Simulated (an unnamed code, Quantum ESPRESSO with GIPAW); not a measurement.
# 11B and 7Li NMR of LiBH4, calculated, part 2 of 2

The task is to compute the NMR parameters of LiBH4 site by site.

Quantum ESPRESSO with GIPAW; PBEsol.

So far. Step 3 (Magnetic response): In this run the largest span is that of B (site symmetry m), with principal values 129.8, 132.7 and 142.4 ppm.

## Step 4: Electric field gradients

Level of this step: DFT, PBEsol, plane-wave PAW, default files, scalar-relativistic, field gradients (unnamed code).

11B, 7Li and 2H have a quadrupole moment, which couples to the field gradient and broadens the lines. The gradient is a property of the ground-state density and needs no response; it is taken from a second code that counts the whole PAW charge. C_Q = eQV_zz/h, with Q = 0.04059 barn for 11B, -0.0401 barn for 7Li, 0.00285783 barn for 2H.

This step: DFT, PBEsol, plane-wave PAW, default files (PAW set soft_2), scalar-relativistic, field gradients (unnamed code), on the same atoms.

input.yaml reads:

```yaml
crystal:
  lattice:
    - [6.4494, 0.0, 0.0]
    - [0.0, 2.6535, 2.64595]
    - [0.0, -2.6535, 2.64595]
  atoms:
    - { symbol: B, position: [0.75, 0.016, 0.48496] }
    - { symbol: B, position: [0.25, 0.48496, 0.016] }
    - { symbol: Li, position: [0.5, 0.0, 0.0] }
    - { symbol: Li, position: [0.0, 0.0, 0.0] }
    - { symbol: H, position: [0.75, 0.2400302139, 0.2505684719] }
    - { symbol: H, position: [0.25, 0.2505684719, 0.2400302139] }
    - { symbol: H, position: [0.5961117761, 0.8225218114, 0.4726938288] }
    - { symbol: H, position: [0.4038882239, 0.4726938288, 0.8225218114] }
    - { symbol: H, position: [0.9038882239, 0.8225218114, 0.4726938288] }
    - { symbol: H, position: [0.0961117761, 0.4726938288, 0.8225218114] }
    - { symbol: H, position: [0.75, 0.1968912503, 0.7545959925] }
    - { symbol: H, position: [0.25, 0.7545959925, 0.1968912503] }
kpoints:
  mp_grid: { grid: [3, 5, 5] }
scf:
  occupations: { method: fixed }
hamiltonian:
  xc: pbesol
output:
  forces: false
  stress: false
  efg:
    quadrupole_moments_barn: { B: 0.04059, Li: -0.0401, H: 0.00285783 }
  write_density: true
  write_potential: true
  elf: true
  volumetric_format: npy
```

On the command line:

```sh
> dft run input.yaml --threads 4 --pin off --max-ram 8192MiB --backend cpu --events-out ev --progress --plain --runs-dir out
```

The program printed:

```text
[... set-up, SCF cycles and energies left out ...]
--- PAW observables at the nuclei: V_zz in 10²¹ V/m², potentials from the cell's mean, atoms counted from 1 ---
  atom   1  B  V_zz =    +0.240130   η = 0.7488   by run symmetry: allowed   C_q = +0.2357 MHz
  atom   2  B  V_zz =    +0.240130   η = 0.7488   by run symmetry: allowed   C_q = +0.2357 MHz
  atom   3  Li V_zz =    -0.030018   η = 0.3300   by run symmetry: allowed   C_q = +0.0291 MHz
  atom   4  Li V_zz =    -0.030018   η = 0.3300   by run symmetry: allowed   C_q = +0.0291 MHz
  atom   5  H  V_zz =    +1.782565   η = 0.0779   by run symmetry: allowed   C_q = +0.1232 MHz
  atom   6  H  V_zz =    +1.782565   η = 0.0779   by run symmetry: allowed   C_q = +0.1232 MHz
  atom   7  H  V_zz =    +1.663430   η = 0.1453   by run symmetry: allowed   C_q = +0.1149 MHz
  atom   8  H  V_zz =    +1.663430   η = 0.1453   by run symmetry: allowed   C_q = +0.1149 MHz
  atom   9  H  V_zz =    +1.663430   η = 0.1453   by run symmetry: allowed   C_q = +0.1149 MHz
  atom  10  H  V_zz =    +1.663430   η = 0.1453   by run symmetry: allowed   C_q = +0.1149 MHz
  atom  11  H  V_zz =    +1.787665   η = 0.1208   by run symmetry: allowed   C_q = +0.1235 MHz
  atom  12  H  V_zz =    +1.787665   η = 0.1208   by run symmetry: allowed   C_q = +0.1235 MHz
--- Band table (eV; the first three rows and the last of 18) ---
  k-point 0: bands = ["-44.1759", "-44.1716", "-9.1249", "-8.0960", "-4.2008", "-2.6449", "-2.3522", "-1.8026", "-1.4558", "-1.3574", "4.9051", "5.9218", "7.0900", "7.1927", "7.6765", "8.6559", "9.9005", "9.9824", "10.6459", "10.7875", "11.0305", "12.7259"]
  k-point 1: bands = ["-44.1756", "-44.1714", "-8.8748", "-7.9371", "-4.0119", "-3.4366", "-2.5552", "-1.9861", "-1.8181", "-1.2764", "5.3620", "6.4197", "6.7730", "7.8292", "7.8564", "8.7629", "9.1599", "9.2120", "10.4424", "11.0843", "11.6480", "11.7655"]
  k-point 2: bands = ["-44.1752", "-44.1710", "-8.2463", "-7.7706", "-4.4066", "-3.6530", "-3.5643", "-2.4398", "-1.6379", "-1.2242", "6.1431", "6.3529", "7.0393", "7.4756", "7.9977", "8.2585", "8.9970", "9.1033", "9.6052", "10.8001", "11.4786", "12.5199"]
  k-point 17: bands = ["-44.1736", "-44.1715", "-7.4511", "-7.3190", "-4.1931", "-3.9739", "-3.2427", "-3.0268", "-2.5418", "-2.5133", "4.1013", "4.5635", "5.9403", "7.0223", "7.7978", "8.7109", "8.8422", "10.3865", "11.6589", "12.0685", "12.4310", "13.6326"]

[the lines on potentials at the nuclei are left out]
```

It took 1.3 s on 4 threads of Arm Neoverse V1, shared host; peak memory 0.34 GiB.

The same from gipaw.x, job efg, which warns that it leaves out the neighbours' augmentation charge. V_zz in 10²¹ V/m²:

| site | unnamed code | gipaw.x | η_Q, first | η_Q, second |
| --- | --- | --- | --- | --- |
| B | 0.240 | -0.569 | 0.75 | 0.18 |
| Li | -0.030 | 0.071 | 0.33 | 0.21 |
| H(1) | 1.783 | 1.509 | 0.08 | 0.24 |
| H(2) | 1.663 | 1.377 | 0.15 | 0.66 |
| H(3) | 1.788 | 1.514 | 0.12 | 0.40 |

Among gradients over 0.05 the ratio is farthest from one on B, even in sign; the first column is used below.

Among nuclei of half-integer spin the second-order effect is largest for 11B on B (spin 3/2, C_Q 0.24 MHz): at 9.4 T it moves the centre of gravity of the MAS line by -0.100 ppm from δ_iso, and by a quarter of that at twice the field, by δ_Q = −(3/40)(C_Q/ν0)²(1 + η²/3)[I(I+1) − 3/4]/[I²(2I−1)²] × 10⁶ ppm with ν0 = 128.4 MHz.

## Step 5: From shieldings to shifts

Spectra are read against a reference compound, and shifts rise as shieldings fall. A slope other than one corrects for the functional's tendency to overstate or understate differences of shielding. For ¹H and ⁷Li, with little paramagnetic shielding, slope and scatter come mostly from geometry, vibration and the shape term.

Reference lines, from the same functional and files: 11B: δ = (94.8 − σ) / 0.981, zero at BF3.Et2O, fitted to 4 measured values, from BN, Ca(BH4)2 and CaSi2B2O8, with a scatter of 0.16 ppm r.m.s. (this compound left out), with σ taken with the shape term of a sphere (6.4 ppm here); 7Li: δ = (87.45 − σ), zero at aqueous Li+, fitted to 8 measured values, from Li2CO3, Li2O, Li2S, Li2Si2O5, LiBr, LiCl, LiF and LiPF6, with a scatter of 0.96 ppm r.m.s., with σ taken with the shape term of a sphere (6.4 ppm here); 1H: δ = (29.62 − σ) / 1.196, zero at TMS, fitted to 10 measured values, from Ca(BH4)2, Ca(OH)2, CsH2PO4, LiH, MgH2, NaH, NaOH and NH4H2PO4, with a scatter of 0.63 ppm r.m.s. (this compound left out), with σ taken with the shape term of a sphere (6.4 ppm here). Kinds of site that fitted badly were split off after the misses were seen, so the scatter is that of the points kept.

Covalently bonded atoms count as neighbours within 1.18 times the sum of their radii. Otherwise a cation's neighbours lie within 1.2 times its shortest bond (1.3 for large cations, each anion's radius taken off where they differ), and an anion's are the cations that count it.

| site | atom no. | atoms in cell | surroundings | bonds (Å) | δ_iso (ppm) | C_Q (MHz) | η_Q |
| --- | --- | --- | --- | --- | --- | --- | --- |
| B | 1 | 2 | BH4 | 1.22 to 1.23 | -47.4 | 0.24 | 0.75 |
| Li | 3 | 2 | LiH8 | 1.99 to 2.17 | -1.87 | 0.029 | 0.33 |
| H(1) | 5 | 2 | bound to B | 1.217 | 0.08 | 0.123 | 0.08 |
| H(2) | 7 | 4 | bound to B | 1.230 | -0.78 | 0.115 | 0.15 |
| H(3) | 11 | 2 | bound to B | 1.215 | 0.00 | 0.124 | 0.12 |

The 3 H sites spread over 1.03 ppm in shielding, from H(1) (least shielded) to H(2).

Simulated spectrum, 11B fast MAS, 20 T (273.3 MHz), central transition to second order, lines broadened by 0.5 ppm; rigid lattice, with dipolar and J couplings and satellite transitions left out: a single narrow line at -47.4 ppm.

Simulated spectrum, 7Li fast MAS, 18.8 T (311.1 MHz), central transition to second order, lines broadened by 0.5 ppm; rigid lattice, with dipolar and J couplings and satellite transitions left out: a single narrow line at -1.87 ppm.

## Step 6: What the settings change

Each row names what was changed: another mesh tests the sampling of the zone; GIPAW's default projectors test the reconstruction.

Changes of σ_iso (ppm) against the run above (PBEsol, cutoffs 55 and 330 Ry, mesh 3×5×5).

| run | f-sum miss | B | Li | H(1) | H(2) | H(3) |
| --- | --- | --- | --- | --- | --- | --- |
| mesh 4×6×6 | 0.0037 | +0.0 | +0.01 | -0.02 | +0.00 | -0.02 |
| GIPAW's own projectors | 0.016 | +0.1 | +0.02 | -0.01 | -0.01 | -0.01 |

The largest move is +0.1 ppm, on B, from GIPAW's own projectors.

## Step 7: Results

| Quantity | Value |
| --- | --- |
| 11B shift | -47.4 ppm |
| 11B size of C_Q | 0.24 MHz |
| 7Li shift | -1.87 ppm |
| 7Li size of C_Q | 0.029 MHz |
| 1H shift | 0.08, 0.00, -0.78 ppm |
| 2H size of C_Q | 0.123, 0.124, 0.115 MHz |

11B has one site (BH4), with isotropic shift -47.4 ppm and C_Q 0.24 MHz. 7Li has one site (LiH8), with isotropic shift -1.87 ppm and C_Q 0.03 MHz. Going to mesh 4×6×6 changes no isotropic shielding by more than 0.022 ppm, so the main run is converged in that respect. A higher cutoff was not carried through on these files. Hydrogen's values are less sure: spans of ¹H carry errors of some ppm on PAW files, the bulk susceptibility matters on its narrow scale, and it is treated as a fixed classical nucleus at 0 K. Groups such as BH4 often reorient fast at room temperature, which averages anisotropies and couplings that this rigid-lattice calculation keeps whole. This build of gipaw.x prints that it is not audited and that its numbers are no references by themselves. It also reports spline_ps as false although the input sets it; why was not traced.

[Banner, clock, file and message-heading lines were taken out of the pw.x and gipaw.x logs.]

[Logs are printed without paths, hosts, clocks, repeated set-up lines and the standing remarks that a program may print on its own settings, such as how far it seeks lower states.]

[Hosts, paths, dates, database ids (printed as entryN), source tags and the programs' standing remarks are cut or masked in the printed files.]

[Where no reference line passes its bar on scatter, no shift is given, so a measured shift of this compound may stand uncompared.]

[This study's Quantum ESPRESSO runs used a patched development version (8.0dev).]
